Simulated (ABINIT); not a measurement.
## MgO (P6_3/mmc): G0W0 with ABINIT, start to end

Aim: the G0W0 gap of MgO (P6_3/mmc) on PBEsol, step by step.

Program: ABINIT 10.8.3. Level of theory: PBEsol and many-body steps on it, plane waves. Results are calculated unless marked as measured.

Report form: the programs' logs are mostly left out.

### 1. The structure

The structure is hexagonal, space group P6_3/mmc (No. 194). The conventional cell has a = 3.486 Å, b = 3.486 Å, c = 4.178 Å, α = 90.00°, β = 90.00°, γ = 120.00°. Nearest to Mg lie 5 O at 2.01 to 2.09 Å. Nearest to O lie 5 Mg at 2.01 to 2.09 Å. Farther neighbours and most contacts between anions are not listed.

Structure file:

```cif
data_structure
_symmetry_space_group_name_H-M 'P6_3/mmc'
_symmetry_Int_Tables_number 194
_cell_length_a 3.4864
_cell_length_b 3.4864
_cell_length_c 4.1780
_cell_angle_alpha 90.000
_cell_angle_beta 90.000
_cell_angle_gamma 120.000
_cell_volume 43.98
loop_
_atom_site_label
_atom_site_type_symbol
_atom_site_symmetry_multiplicity
_atom_site_Wyckoff_symbol
_atom_site_fract_x
_atom_site_fract_y
_atom_site_fract_z
_atom_site_occupancy
Mg1 Mg 2 c 0.66667 0.33333 0.75000 1
O1 O 2 d 0.66667 0.33333 0.25000 1
```

The cell and positions are those that the Materials Project relaxed with its own functionals (PBE, PBE+U or r2SCAN), kept fixed. This is not the form that MgO usually takes at ambient conditions.

### 2. Ground state

This step: ABINIT 10.8.3; DFT, PBEsol, plane waves, norm-conserving pseudopotentials.

The ground-state density comes first.

File run.abi:

```
acell 3*1.0 Angstrom
rprim 
  3.486377862706 0.000000000024 0.000000000000
  -1.743188931373 3.019291796283 0.000000000000
  0.000000000000 0.000000000000 4.178041220000
ntypat 2
znucl 12 8
natom 4
typat 1 1 2 2
xred 
  0.666666666667 0.333333333333 0.750000000000
  0.333333333333 0.666666666667 0.250000000000
  0.666666666667 0.333333333333 0.250000000000
  0.333333333333 0.666666666667 0.750000000000
pp_dirpath "pseudos"
pseudos "Mg.upf, O.upf"
ecut 38
ngkpt 6 6 6
nshiftk 1
shiftk 0 0 0
kptopt 1
chksymbreak 0
nband 22
occopt 1
tolvrs 1e-10
nstep 60
prtwf 0
indata_prefix "in"
outdata_prefix "out"
tmpdata_prefix "tmp"
```

The run is started by

```bash
$ OMP_NUM_THREADS=1 mpirun -n 4 abinit run.abi > log
```

Elapsed: 18 s, on 4 MPI ranks of Arm Neoverse V2, shared host; peak memory 0.32 GiB; 73 s of CPU time.

This step gave:

| Quantity | Value |
| --- | --- |
| total energy | -4131.0687 eV |
| gap | 3.345 eV |
| k of the valence top | 0, 0, 0 |
| k of the conduction bottom | 0, 0, 0 |
| least direct gap | 3.345 eV |
| pressure | -0.1514 GPa |

The gap is direct, at Γ.

The cutoff was set for levels, not for stress, so the pressure can be off by some GPa.

### 3. Bands along the symmetry lines

Levels along a band path, at the cheap level, show where the edges lie and whether the meshes to come will hold them.

File run.abi:

```
acell 3*1.0 Angstrom
rprim 
  3.486377862706 0.000000000024 0.000000000000
  -1.743188931373 3.019291796283 0.000000000000
  0.000000000000 0.000000000000 4.178041220000
ntypat 2
znucl 12 8
natom 4
typat 1 1 2 2
xred 
  0.666666666667 0.333333333333 0.750000000000
  0.333333333333 0.666666666667 0.250000000000
  0.666666666667 0.333333333333 0.250000000000
  0.333333333333 0.666666666667 0.750000000000
pp_dirpath "pseudos"
pseudos "Mg.upf, O.upf"
ecut 38
iscf -2
irdden 1
kptopt 0
nkpt 75
kpt 
  0.00000000 0.00000000 0.00000000
  0.06250000 0.00000000 0.00000000
  0.12500000 0.00000000 0.00000000
  0.18750000 0.00000000 0.00000000
  0.25000000 0.00000000 0.00000000
  0.31250000 0.00000000 0.00000000
  0.37500000 0.00000000 0.00000000
  0.43750000 0.00000000 0.00000000
  0.50000000 0.00000000 0.00000000
  0.47916667 0.04166667 0.00000000
  0.45833333 0.08333333 0.00000000
  0.43750000 0.12500000 0.00000000
  0.41666666 0.16666666 0.00000000
  0.39583333 0.20833333 0.00000000
  0.37500000 0.25000000 0.00000000
  0.35416666 0.29166666 0.00000000
  0.33333333 0.33333333 0.00000000
  0.29166666 0.29166666 0.00000000
  0.25000000 0.25000000 0.00000000
  0.20833333 0.20833333 0.00000000
  0.16666666 0.16666666 0.00000000
  0.12500000 0.12500000 0.00000000
  0.08333333 0.08333333 0.00000000
  0.04166667 0.04166667 0.00000000
  0.00000000 0.00000000 0.00000000
  0.00000000 0.00000000 0.06250000
  0.00000000 0.00000000 0.12500000
  0.00000000 0.00000000 0.18750000
  0.00000000 0.00000000 0.25000000
  0.00000000 0.00000000 0.31250000
  0.00000000 0.00000000 0.37500000
  0.00000000 0.00000000 0.43750000
  0.00000000 0.00000000 0.50000000
  0.06250000 0.00000000 0.50000000
  0.12500000 0.00000000 0.50000000
  0.18750000 0.00000000 0.50000000
  0.25000000 0.00000000 0.50000000
  0.31250000 0.00000000 0.50000000
  0.37500000 0.00000000 0.50000000
  0.43750000 0.00000000 0.50000000
  0.50000000 0.00000000 0.50000000
  0.47916667 0.04166667 0.50000000
  0.45833333 0.08333333 0.50000000
  0.43750000 0.12500000 0.50000000
  0.41666666 0.16666666 0.50000000
  0.39583333 0.20833333 0.50000000
  0.37500000 0.25000000 0.50000000
  0.35416666 0.29166666 0.50000000
  0.33333333 0.33333333 0.50000000
  0.29166666 0.29166666 0.50000000
  0.25000000 0.25000000 0.50000000
  0.20833333 0.20833333 0.50000000
  0.16666666 0.16666666 0.50000000
  0.12500000 0.12500000 0.50000000
  0.08333333 0.08333333 0.50000000
  0.04166667 0.04166667 0.50000000
  0.00000000 0.00000000 0.50000000
  0.50000000 0.00000000 0.50000000
  0.50000000 0.00000000 0.43750000
  0.50000000 0.00000000 0.37500000
  0.50000000 0.00000000 0.31250000
  0.50000000 0.00000000 0.25000000
  0.50000000 0.00000000 0.18750000
  0.50000000 0.00000000 0.12500000
  0.50000000 0.00000000 0.06250000
  0.50000000 -0.00000000 0.00000000
  0.33333333 0.33333333 0.50000000
  0.33333333 0.33333333 0.43750000
  0.33333333 0.33333333 0.37500000
  0.33333333 0.33333333 0.31250000
  0.33333333 0.33333333 0.25000000
  0.33333333 0.33333333 0.18750000
  0.33333333 0.33333333 0.12500000
  0.33333333 0.33333333 0.06250000
  0.33333333 0.33333333 0.00000000
istwfk *1
nband 27
nbdbuf 6
tolwfr 1e-07
nstep 50
prtwf 0
prtvol 0
indata_prefix "in"
outdata_prefix "out"
tmpdata_prefix "tmp"
```

Run time: 20 s. Hardware: 4 MPI ranks; peak memory 0.35 GiB.

This step gave:

| Quantity | Value |
| --- | --- |
| gap | 3.345 eV |
| k of the valence top | 0, 0, 0 |
| k of the conduction bottom | 0, 0, 0 |
| least direct gap | 3.345 eV |

The gap is 3.345 eV, as in the run before at this level.

The electronic bands at the labelled points (eV, zero at the top of the highest filled band):

```
    point  band 13  band 14  band 15  band 16  band 17  band 18  band 19  band 20
        Γ    -1.73    -0.80    -0.80     0.00     3.34     9.41    12.10    12.45
  halfway    -2.09    -1.62    -0.61    -0.48     5.31    10.07    10.95    11.06
        M    -2.35    -1.97    -1.30    -0.52     6.87     9.03     9.74    12.06
  halfway    -2.23    -1.99    -1.43    -0.72     7.02     9.28     9.58    11.80
        K    -2.19    -1.82    -1.82    -0.89     7.17     8.91    10.77    10.77
  halfway    -2.37    -1.54    -0.69    -0.62     5.74    10.06    10.51    11.20
        Γ    -1.73    -0.80    -0.80     0.00     3.34     9.41    12.10    12.45
  halfway    -1.61    -0.99    -0.95    -0.95     4.43     8.36    12.32    12.32
        A    -1.28    -1.28    -1.28    -1.28     6.38     6.38    12.81    12.81
  halfway    -1.42    -1.42    -0.93    -0.93     6.85     6.85    12.13    12.14
        L    -1.54    -1.54    -0.82    -0.82     7.20     7.20    11.89    11.89
  halfway    -2.07    -2.07    -0.52    -0.52     7.58     7.58    11.39    11.39
        H    -2.50    -2.50    -0.37    -0.37     8.03     8.03    10.79    10.79
  halfway    -1.64    -1.64    -0.76    -0.76     7.02     7.02    11.98    11.98
        A    -1.28    -1.28    -1.28    -1.28     6.38     6.38    12.81    12.81
jump to L    -1.54    -1.54    -0.82    -0.82     7.20     7.20    11.89    11.89
  halfway    -2.13    -1.73    -0.85    -0.62     6.99     7.82    10.76    12.62
        M    -2.35    -1.97    -1.30    -0.52     6.87     9.03     9.74    12.06
jump to H    -2.50    -2.50    -0.37    -0.37     8.03     8.03    10.79    10.79
  halfway    -3.16    -1.43    -0.85    -0.85     7.41     8.67    10.81    10.81
        K    -2.19    -1.82    -1.82    -0.89     7.17     8.91    10.77    10.77
```

### 4. Empty states on the mesh, 3×3×4 mesh, 1140 bands

The sums over transitions need many empty states on a uniform mesh; this step solves for them.

File run.abi:

```
acell 3*1.0 Angstrom
rprim 
  3.486377862706 0.000000000024 0.000000000000
  -1.743188931373 3.019291796283 0.000000000000
  0.000000000000 0.000000000000 4.178041220000
ntypat 2
znucl 12 8
natom 4
typat 1 1 2 2
xred 
  0.666666666667 0.333333333333 0.750000000000
  0.333333333333 0.666666666667 0.250000000000
  0.666666666667 0.333333333333 0.250000000000
  0.333333333333 0.666666666667 0.750000000000
pp_dirpath "pseudos"
pseudos "Mg.upf, O.upf"
ecut 38
ngkpt 3 3 4
nshiftk 1
shiftk 0 0 0
kptopt 1
chksymbreak 0
irdden 1
istwfk *1
nband 1140
prtvol 0
optdriver 6
gwr_task "HDIAGO"
paral_kgb 0
occopt 1
indata_prefix "in"
outdata_prefix "out"
tmpdata_prefix "tmp"
```

Elapsed: 96 s, on 4 MPI ranks; peak memory 2.8 GiB; 6.4 min of CPU time.

Numbers from this step:

```yaml
gap: 3.345 eV
k_of_the_valence_top: 0, 0, 0
k_of_the_conduction_bottom: 0, 0, 0
least_direct_gap: 3.345 eV
k_points_computed: 9
lowest_point_of_the_top_converged_band_above_the_valence_top: 488.1025 eV
```

On this mesh the gap is 3.345 eV.

### 5. Screening, 3×3×4 mesh, 785 bands, screening to 466.9 eV

The RPA dielectric matrix is built and inverted for each q.

This step: RPA screening on PBEsol, plane waves, norm-conserving pseudopotentials.

run.abi: that of step 4 with these lines changed.

```diff
@@ -22,10 +22,11 @@
 chksymbreak 0
-irdden 1
 istwfk *1
-nband 1140
-prtvol 0
-optdriver 6
-gwr_task "HDIAGO"
-paral_kgb 0
 occopt 1
+irdwfk 1
+optdriver 3
+nband 785
+ecuteps 17.16
+inclvkb 2
+awtr 1
+symchi 1
 indata_prefix "in"
```

The job ended after 19 min (4 MPI ranks; peak memory 4.3 GiB).

This step gave:

```yaml
eps_infinity_with_local_fields_on_this_mesh_along_the_program_s_q_direction: 2.982
the_same_without_local_fields: 3.234
plasma_frequency: 31.67 eV
plane_waves_in_the_screening_matrix: 999
```

Local fields lower ε∞ by 8 %. On a Γ-centred mesh this coarse the value itself is usually too large, while a short band sum pulls it down.

### 6. Self-energy, 3×3×4 mesh, 785 bands, screening to 466.9 eV

The self-energy is evaluated for the states that the input lists, and the levels follow from it, in one-shot runs by the linearised quasiparticle equation.

This step: G0W0 on PBEsol, plane waves, norm-conserving pseudopotentials.

run.abi: that of step 5 with these lines changed.

```diff
@@ -25,8 +25,17 @@
 irdwfk 1
-optdriver 3
+optdriver 4
 nband 785
+gwcalctyp 0
+ecutsigx 38
+symsigma 1
+nkptgw 2
+kptgw 
+  0.0000000000 0.0000000000 0.0000000000
+  0.0000000000 0.0000000000 0.5000000000
+bdgw 
+  14 18
+  13 18
 ecuteps 17.16
-inclvkb 2
-awtr 1
-symchi 1
+irdscr 1
+ppmodel 1
 indata_prefix "in"
```

The job ended after 12 min (4 MPI ranks; peak memory 6.1 GiB).

This step gave:

```yaml
g0w0_gap_on_the_points_computed: 5.733 eV
starting_gap_on_the_mesh: 3.345 eV
k_of_the_valence_top: 0, 0, 0
k_of_the_conduction_bottom: 0, 0, 0
z_at_the_valence_top: 0.798
z_at_the_conduction_bottom: 0.858
least_direct_g0w0_gap_on_the_computed_points: 5.733 eV
```

The gap on the mesh goes from 3.34 eV to 5.73 eV, a correction of +2.39 eV.

Limits: finite bands, cutoff and mesh; coarse k mesh. v1 is the top filled band, c1 the lowest empty one. Levels before and after the correction, in eV, zero at the valence-band top of each column:

```csv
,conduction bottom,valence top
Kohn-Sham,3.34,0.00
G0W0,5.73,0.00
```

```csv
,level,energy (eV)
Kohn-Sham,Γ v3-v2,-0.799
Kohn-Sham,Γ v1,0.000
Kohn-Sham,Γ c1,3.345
Kohn-Sham,Γ c2,9.413
G0W0,Γ v3-v2,-0.925
G0W0,Γ v1,0.000
G0W0,Γ c1,5.733
G0W0,Γ c2,12.131
```

### 7. Where the time went

Times are wall times on 4 MPI ranks of Arm Neoverse V2, shared host, good to a factor of about two.

```
                          step    time  share  memory (GiB)
                  ground state    18 s    1 %          0.32
bands along the symmetry lines    20 s    1 %          0.35
      empty states on the mesh    96 s    5 %           2.8
                     screening  19 min   57 %           4.3
                   self-energy  12 min   37 %           6.1
```

### 8. Outcome

* PBEsol gap: 3.34 eV, direct
* G0W0 gap on the mesh: 5.73 eV
* GW settings: 3×3×4 mesh, 785 bands, screening to 466.9 eV, Godby-Needs plasmon pole
* known limits: not at the basis limit; coarse k mesh

**Reading.** G0W0 moves the gap on the mesh from 3.34 eV to 5.73 eV (+2.39 eV), with Z of 0.80 and 0.86 at the edges. Local fields lower the RPA ε∞ on this mesh from 3.23 to 2.98; a Γ-centred mesh this coarse tends to raise both, most where the direct gap is narrow, while a short band sum lowers them. Only 2 of the mesh's irreducible points were corrected, so a valley elsewhere could overtake. The dearest step here is «screening». Bands and cutoff are finite, so the gap is not at the basis limit. The miss can reach some tenths of an eV and take either sign; the mesh is an error of its own. In the G0W0 run levels were corrected at 2 k points alone, so a gap called «on the mesh» is the least over those, and an edge elsewhere would be missed. The 3×3×4 mesh is coarse for this cell, which bears on the long-range parts of exchange and screening.

[Paths, hosts, dates, memory and timing lines, banners, echoed tables and standing remarks are left out of the program output.]

[Logs are printed without paths, hosts, clocks, repeated set-up lines and the standing remarks that a program may print on its own settings, such as how far it seeks lower states.]

[Runs of the session that timed out or met a known fault of the program may be left out.]

[Hosts, paths, dates, database ids (printed as entryN), source tags and the programs' standing remarks are cut or masked in the printed files.]

[G0W0 gaps are taken among the corrected bands and points alone; a level outside them can change the order at an edge.]

[Where the unnamed code stands beside ABINIT at settings called matched, ABINIT's density can come from a denser mesh and the files from another edition; pairs whose starting gaps differed by over 0.03 eV were left out, so agreement reads better than it is.]
